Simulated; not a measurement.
# K2S: converging an optical spectrum

Aim: the cheapest settings that give the static response of K2S within 1 % of the best run.

Main program and level: unnamed code; DFT, PBE, plane-wave PAW, default files, scalar-relativistic, independent-particle optical response without local fields.

### Step 1. Starting point

It takes space group Fm-3m (No. 225, cubic). Conventional cell: a = 7.391 Å, b = 7.391 Å, c = 7.391 Å, α = 90.00°, β = 90.00°, γ = 90.00°. K has 4 S at 3.20 Å nearest. Nearest to S lie 8 K at 3.20 Å. Farther neighbours and most contacts between anions are not listed.

### Step 2. Ground state and bands

The self-consistent density comes first; it also tells whether there is a gap, which decides the occupations and the need for a Drude term.

input.yaml reads:

```yaml
crystal:
  lattice:
    - [0.0, 3.6955, 3.6955]
    - [3.6955, 0.0, 3.6955]
    - [3.6955, 3.6955, 0.0]
  atoms:
    - { symbol: K, position: [0.75, 0.75, 0.75] }
    - { symbol: K, position: [0.25, 0.25, 0.25] }
    - { symbol: S, position: [0.0, 0.0, 0.0] }
kpoints:
  mp_grid: { grid: [5, 5, 5] }
  band_path:
    path:
      - [[0.0, 0.0, 0.0], [0.5, 0.0, 0.5], [0.5, 0.25, 0.75], [0.375, 0.375, 0.75], [0.0, 0.0, 0.0], [0.5, 0.5, 0.5], [0.625, 0.25, 0.625], [0.5, 0.25, 0.75], [0.5, 0.5, 0.5], [0.375, 0.375, 0.75]]
      - [[0.625, 0.25, 0.625], [0.5, 0.0, 0.5]]
    npoints: 5
scf:
  occupations: { method: fermi_dirac, width: 0.05 }
  n_extra_bands: 7
hamiltonian:
  xc: pbe
  pseudopotentials: { kind: paw }
output:
  forces: true
  stress: true
  populations: true
  write_bands: true
```

Launch:

```bash
dft run input.yaml --threads 4 --pin off --max-ram 8192MiB --backend cpu --events-out ev --progress --plain --runs-dir out
```

Log:

```text
[...]
Crystal: 3 atoms, lattice volume = 100.937 Å³
Basis set: ecut = 420 eV, 1989 PW (Γ), exchange–correlation on 72×72×72 points (8 copies of the dense FFT grid, shifted against one another)
Bands: 19, of which v1, the nominal top of the filled ones, is band 12 counted from 1 (11 counted from 0)
[...]
Space group: Fm-3m (ITA 225), of the structure as read, at distance tolerance 4.7e-5 Å
k-points: 10 of 125
[...]
preconditioner: auto → none  [insulator: Δε(μ)=2.423 eV  Ē_g=14.960 eV  σ=0.050 eV  W_gap=1.00  n_scr=14 (ndim 8)  ℏωp=16.5 eV  f_vac=0.137  D(μ)=0.00/eV (n_scr^D=0)  ε∞_Penn≈2.2]
[...]
SCF 1 converged in 7 iterations: F = -3980.854333 eV  dr2 = 6.75e-10
[...]
SCF converged after 7 iterations
Free energy (F): -3980.854333 eV
[...]
Fermi energy:    3.949733 eV
[...]
```

Elapsed: 5 s, on 4 threads of Intel Xeon Platinum 8488C (Sapphire Rapids), shared host; peak memory 0.43 GiB.

There is a gap, 2.40 eV on the path, so no carriers' term is needed. The cell is left with a pressure of 0.6 GPa, as it stands unrelaxed at this level.

### Step 3. Spectrum

With the density converged, the vertical transitions are summed over the zone.

input.yaml, the sections that differ from step 2:

```yaml
kpoints:
  mp_grid: { grid: [5, 5, 5] }
scf:
  occupations: { method: fixed }
output:
  optics:
    e_range: [0, 15]
    de: 0.05
    sigma: 0.15
    nscf_kmesh: { grid: [8, 8, 8] }
    bands: { spectra_wanted_up_to: 15 }
# crystal, hamiltonian: as in step 2
```

Log:

```text
[...]
Crystal: 3 atoms, lattice volume = 100.937 Å³
Basis set: ecut = 420 eV, 1989 PW (Γ)
Bands: 16, of which v1, the nominal top of the filled ones, is band 12 counted from 1 (11 counted from 0)
[...]
k-points: 10 of 125
[...]
SCF 1 converged in 8 iterations: F = -3980.854371 eV  dr2 = 9.72e-12
[...]
SCF converged after 8 iterations
Free energy (F): -3980.854371 eV
[...]
Fermi energy:    2.640770 eV
[...]
(head of the table of spectra)
# eps_inf(xx yy zz) = 3.504080 3.504080 3.504080
# eps_inf_bands = all
# eps_inf_summed_bands(xx yy zz) = 3.492205 3.492205 3.492205
# eps_inf_completed(xx yy zz) = 3.504080 3.504080 3.504080
# k_sum = mesh_cells
# eps2_relative_error = 0.0043
# eps_inf_relative_error = 0.0040
# f_sum_n_eff(xx yy zz) = 17.937666 17.937666 17.937666 of n_electrons = 24.000000
# f_sum_n_eff_momentum_only(xx yy zz) = 20.544426 20.544426 20.544426
# n_bands = 44
# n_bands_set_by = photon_energy
# valid_up_to_ev = 20.722071
# evaluated_top_ev = 52.750000
# all_electron_strengths = true
# band_completion = completed
# lanczos_steps = 6
# wanted_up_to_ev = 15.000000
# change_inside_cells = 0.0001 (estimated)
```

It took 6.4 s on 4 threads; peak memory 0.79 GiB; 23 s of CPU time.

Table of Im ε, any direction by photon energy; read off at these points:

photon energy (eV), Im ε, any direction and a bar:
```
     2.00       0.00 
     2.50       0.07 
     3.00       1.02 ####
     3.50       1.60 #######
     4.00       3.66 ################
     4.30       5.08 ######################
     4.50       2.63 ############
     5.00       0.17 #
     5.50       6.79 ##############################
     6.00       4.91 ######################
     6.50       2.80 ############
     7.00       1.07 #####
     7.50       2.14 #########
     8.00       2.44 ###########
     8.50       4.15 ##################
     9.00       1.43 ######
     9.50       0.67 ###
    10.00       0.42 ##
    10.50       0.28 #
    11.00       0.28 #
    11.50       1.18 #####
    11.85       1.45 ######
    12.00       1.29 ######
    12.50       0.91 ####
    13.00       0.98 ####
    13.50       0.63 ###
    14.00       0.31 #
    14.50       0.39 ##
    15.00       0.23 #
```

The most distinct maxima of the Im ε, any direction lie at 4.30, 5.55, 8.50 and 11.85 eV, the highest at 5.55 eV. 

### Step 4. K-mesh of the sum at mesh points

A plain sum over mesh points converges slowly, because sharp features of the joint density of states are sampled at few places.

input.yaml: that of step 3 with these lines changed.

```diff
@@ -21,3 +21,4 @@
     sigma: 0.15
-    nscf_kmesh: { grid: [8, 8, 8] }
+    nscf_kmesh: { grid: [3, 3, 3] }
+    kdotp_interpolation: "off"
     bands: { spectra_wanted_up_to: 15 }
```

The other runs of the series differ from it in this setting alone.

```tsv
k-mesh of the sum at mesh points	electronic dielectric constant ε∞, mean over x, y and z (by symmetry where fewer were run)	against the last (%)	curve against the last (%)	time	memory (GiB)
3×3×3	3.604	+2.84	46.4	1.4 s	0.4
4×4×4	3.525	+0.58	28.3	1.5 s	0.41
6×6×6	3.505	+0.03	13.6	1.8 s	0.42
8×8×8	3.504	+0.00	6.7	2.5 s	0.48
10×10×10	3.504	+0.00	3.9	3.5 s	0.55
14×14×14	3.504	+0.00	0.0	6.4 s	0.76
```

The curve's departure is the area between Im ε of a run and of the last, over the area under the last, as far as both reach. Times are for 4 threads of Intel Xeon Platinum 8488C (Sapphire Rapids), shared host.

The Im ε has structure finer than the step of the table below, so its rows give means over 0.5 eV, whole bins alone (the curve runs from 0 to 15 eV). Peaks (eV: height): 3×3×3 2.60: 3.76, 4.05: 8.24, 5.55: 6.59, 5.90: 6.78, 6.65: 4.39, 7.75: 4.76, 8.45: 4.37; 8×8×8 4.30: 5.05, 5.55: 6.52, 8.50: 4.19, 11.85: 1.52; 14×14×14 4.30: 5.09, 5.55: 6.81, 8.50: 4.16, 11.85: 1.48.

The runs together. Table of Im ε by photon energy; means over each step:

```tsv
photon energy (eV)	3×3×3	8×8×8	14×14×14
1.5	0	0	0
2.0	0.00126	6.7e-5	1.4e-5
2.5	1.84	0.133	0.170
3.0	0.158	0.974	0.991
3.5	0.223	1.81	1.71
4.0	5.87	3.68	3.71
4.5	2.74	2.77	2.79
5.0	0.0723	0.571	0.559
5.5	4.54	5.60	5.61
6.0	5.20	4.75	4.75
6.5	3.15	2.74	2.73
7.0	1.11	1.31	1.31
7.5	2.12	2.08	2.08
8.0	3.39	2.56	2.54
8.5	3.06	3.65	3.70
9.0	1.00	1.63	1.56
9.5	0.828	0.640	0.684
10.0	0.636	0.460	0.450
10.5	0.164	0.341	0.303
11.0	0.877	0.276	0.336
11.5	1.05	1.12	1.08
12.0	1.30	1.20	1.23
12.5	0.0824	0.928	0.880
13.0	0.877	0.901	0.939
13.5	1.30	0.639	0.626
14.0	0.375	0.333	0.340
14.5	0.272	0.370	0.365
```

From 4×4×4 on, the result stays within 1 % of the last run, at 24 % of its time. The whole curve is within 5 % from 10×10×10 on.

### Step 5. K-mesh with k·p interpolation

Interpolation inside the mesh's cells should converge on much coarser meshes.

input.yaml: that of step 4 with these lines changed.

```diff
@@ -21,4 +21,3 @@
     sigma: 0.15
-    nscf_kmesh: { grid: [3, 3, 3] }
-    kdotp_interpolation: "off"
+    nscf_kmesh: { grid: [4, 4, 4] }
     bands: { spectra_wanted_up_to: 15 }
```

The other runs of the series differ from it in this setting alone.

```tsv
k-mesh with k·p interpolation	electronic dielectric constant ε∞, mean over x, y and z (by symmetry where fewer were run)	against the last (%)	main peak (eV)	curve against the last (%)	time	memory (GiB)
4×4×4	3.504	-0.00	5.53	0.2	2.6 s	0.65
6×6×6	3.504	-0.00	5.53	0.0	4.3 s	0.73
8×8×8	3.504	-0.00	5.53	0.2	6.4 s	0.79
12×12×12	3.504	+0.00	5.53	0.0	11 s	1.1
```

Times are for 4 threads of Intel Xeon Platinum 8488C (Sapphire Rapids), shared host.

The runs together. Table of Im ε by photon energy; read off at these points:

```tsv
photon energy (eV)	4×4×4 = 8×8×8	12×12×12
2.00	0	0
2.50	0.0696	0.0698
3.00	1.02	1.02
3.50	1.60	1.60
4.00	3.66	3.66
4.30	5.08	5.08
4.50	2.63	2.63
5.00	0.175	0.175
5.50	6.79	6.79
6.00	4.91	4.92
6.50	2.80	2.81
7.00	1.07	1.07
7.50	2.14	2.15
8.00	2.44	2.44
8.50	4.15	4.14
9.00	1.43	1.43
9.50	0.667	0.668
10.00	0.418	0.417
10.50	0.282	0.281
11.00	0.285	0.286
11.50	1.18	1.18
11.85	1.45	1.45
12.00	1.29	1.29
12.50	0.905	0.904
13.00	0.984	0.986
13.50	0.627	0.627
14.00	0.315	0.314
14.50	0.389	0.389
15.00	0.228	0.228
```

Even the cheapest run, 4×4×4, lies within 1 % of the last. The whole curve is within 5 % from 4×4×4 on.

### Step 6. Number of bands

Each empty band adds transitions at higher energy and a little to the static response.

input.yaml: that of step 5 with these lines changed.

```diff
@@ -21,3 +21,3 @@
     sigma: 0.15
-    nscf_kmesh: { grid: [4, 4, 4] }
-    bands: { spectra_wanted_up_to: 15 }
+    nscf_kmesh: { grid: [8, 8, 8] }
+    bands: { spectra_wanted_up_to: 6 }
```

The other runs of the series differ from it in this setting alone.

```tsv
number of bands	ε∞ from the summed bands alone	against the last (%)	main peak (eV)	time	memory (GiB)
24 bands	3.264	-6.73	5.53	4.7 s	0.64
32 bands	3.468	-0.89	5.53	5.4 s	0.72
44 bands	3.492	-0.21	5.53	6.4 s	0.79
71 bands	3.497	-0.07	5.53	6.8 s	0.92
114 bands	3.5	+0.00	5.53	8.8 s	1
```

Times are for 4 threads of Intel Xeon Platinum 8488C (Sapphire Rapids), shared host.

The runs together. The Im ε by photon energy; read off at these points:

```tsv
photon energy (eV)	24 bands	44 bands = 114 bands
2.20	2.3e-5	2.1e-5
2.40	0.0105	0.0102
2.60	0.247	0.244
2.80	0.737	0.736
3.00	1.01	1.02
3.20	1.19	1.19
3.40	1.39	1.39
3.60	1.93	1.93
3.80	2.79	2.79
4.00	3.66	3.66
4.20	4.78	4.78
4.30	5.08	5.08
4.40	4.11	4.12
4.60	1.45	1.46
4.80	0.328	0.329
5.00	0.176	0.175
5.20	1.49	1.48
5.40	5.67	5.66
5.55	6.80	6.79
5.60	6.55	6.53
5.80	5.30	5.31
6.00	4.91	4.91
6.20	3.96	3.96
6.40	3.14	3.14
```

From 32 bands on, the result stays within 1 % of the last run, at 61 % of its time. With the program's estimate for the higher bands added, the runs give 3.504 to 3.508, so the estimate removes most of this error.

### Step 7. Basis size

The basis has to describe filled and empty states alike.

input.yaml: that of step 6 with these lines changed.

```diff
@@ -16,2 +16,4 @@
   pseudopotentials: { kind: paw }
+basis:
+  ecutwfc: 230.0
 output:
@@ -22,2 +24,2 @@
     nscf_kmesh: { grid: [8, 8, 8] }
-    bands: { spectra_wanted_up_to: 6 }
+    bands: { spectra_wanted_up_to: 15 }
```

The other runs of the series differ from it in this setting alone.

```tsv
basis size	electronic dielectric constant ε∞, mean over x, y and z (by symmetry where fewer were run)	against the last (%)	main peak (eV)	curve against the last (%)	time	memory (GiB)
230 eV	3.484	-0.57	5.57	10.2	3.1 s	0.71
290 eV	3.501	-0.08	5.53	1.6	3.9 s	0.75
360 eV	3.504	-0.01	5.53	0.1	4.9 s	0.77
420 eV	3.504	-0.00	5.53	0.0	6.4 s	0.79
520 eV	3.504	-0.00	5.53	0.0	7 s	0.87
670 eV	3.504	+0.00	5.53	0.0	9.6 s	0.99
```

Times are for 4 threads of Intel Xeon Platinum 8488C (Sapphire Rapids), shared host.

Even the cheapest run, 230 eV, lies within 1 % of the last. The whole curve is within 5 % from 290 eV on.

### Step 8. K-mesh of the static perturbation run

This series holds local fields and the functional's kernel, unlike the sums above. Perturbation theory needs no empty bands, but the field response converges with the mesh more slowly than the energy.

input.yaml, the sections that differ from step 7:

```yaml
kpoints:
  mp_grid: { grid: [3, 3, 3] }
dielectric:
  field_mesh: kpoints
# crystal, scf, hamiltonian: as in step 7
# basis: removed
# output: removed
```

The other runs of the series differ from it in this setting alone.

```tsv
k-mesh of the static perturbation run	electronic dielectric constant ε∞, mean over x, y and z (by symmetry where fewer were run)	against the last (%)	time	memory (GiB)
3×3×3	3.043	-1.79	0.98 s	0.44
4×4×4	3.086	-0.42	1.6 s	0.48
5×5×5	3.095	-0.11	2 s	0.52
7×7×7	3.099	+0.00	4 s	0.63
```

Times are for 4 threads of Intel Xeon Platinum 8488C (Sapphire Rapids), shared host.

From 4×4×4 on, the result stays within 1 % of the last run, at 41 % of its time.

### Step 9. Results

```
k-mesh of the sum at mesh points      : 4×4×4 (3.525, 1.5 s)
k-mesh with k·p interpolation         : 4×4×4 (3.504, 2.6 s)
number of bands                       : 32 bands (3.468, 5.4 s)
basis size                            : 230 eV (3.484, 3.1 s)
k-mesh of the static perturbation run : 4×4×4 (3.086, 1.6 s)
```

In words: Settings that hold the static response within 1 %: number of bands (summed bands alone): 32 bands; k-mesh of the sum at mesh points: 4×4×4; k-mesh of the static perturbation run: 4×4×4; basis size: 230 eV; k-mesh with k·p interpolation: 4×4×4. The static response is most sensitive to the number of bands (summed bands alone), where the cheapest run is off by 6.7 %. For the whole curve within 5 %: k-mesh of the sum at mesh points: 10×10×10; k-mesh with k·p interpolation: 4×4×4; basis size: 290 eV. Converging each setting alone doesn't prove that they hold together. Convergence concerns the numerics only. In the base spectrum excitons and phonon-assisted transitions are missing, and so are local fields; PBE gaps are as a rule too small, which pulls the onset down and ε∞ up. In the base run ε includes the program's bounded estimate of what the bands above those summed add.

[Logs are printed without paths, hosts, clocks, repeated set-up lines and the standing remarks that a program may print on its own settings, such as how far it seeks lower states.]

[Hosts, paths, dates, database ids (printed as entryN), source tags and the programs' standing remarks are cut or masked in the printed files.]
